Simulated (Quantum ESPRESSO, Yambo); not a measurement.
BaS (Fm-3m), treated twice.

```xyz
2
Lattice="0.0000 3.1938 3.1938 3.1937 0.0000 3.1938 3.1937 3.1938 0.0000" Properties=species:S:1:pos:R:3 pbc="T T T"
Ba    0.0000    0.0000    0.0000
S     3.1937    3.1938    3.1938
```

The cell and positions come from the Crystallography Open Database and are kept as given unless a step says otherwise.

The first (Yambo, G0W0 on PBE with spin-orbit coupling, norm-conserving files, 4×4×4 mesh, 310 bands, screening to 163.3 eV, Godby-Needs plasmon pole) moved the gap on the mesh from 2.10 eV to 3.51 eV.

Q: What gap does the second give (Yambo, G0W0 on PBE with spin-orbit coupling, norm-conserving files, 4×4×4 mesh, 310 bands, screening to 163.3 eV, Godby-Needs plasmon pole)?

3.51 eV, that is +0.00 eV from the first. 

Measured cost of this study's runs, whether or not they are used above (PBE, spin-orbit, BaS, 2 atoms, cutoff 40 Ry), on shared hosts:

| program | run | k-mesh | bands | hardware | wall time |
| --- | --- | --- | --- | --- | --- |
| Quantum ESPRESSO's pw.x | SCF | 6×6×6 | – | 4 MPI ranks of Arm Neoverse V2 | 8.2 s |
| Quantum ESPRESSO's pw.x | states at fixed density | 4×4×4 | 310 | 4 MPI ranks of Arm Neoverse V2 | 31 s |

Each time is that of one step. Some steps read the files of earlier runs, which need not all be listed here.

[Paths, hosts, dates, memory and timing lines, banners, echoed tables and standing remarks are left out of the program output.]

[Logs are printed without paths, hosts, clocks, repeated set-up lines and the standing remarks that a program may print on its own settings, such as how far it seeks lower states.]

[Runs of the session that timed out or met a known fault of the program may be left out.]

[Hosts, paths, dates, database ids (printed as entryN), source tags and the programs' standing remarks are cut or masked in the printed files.]

[This study's Quantum ESPRESSO runs used version 7.5.]
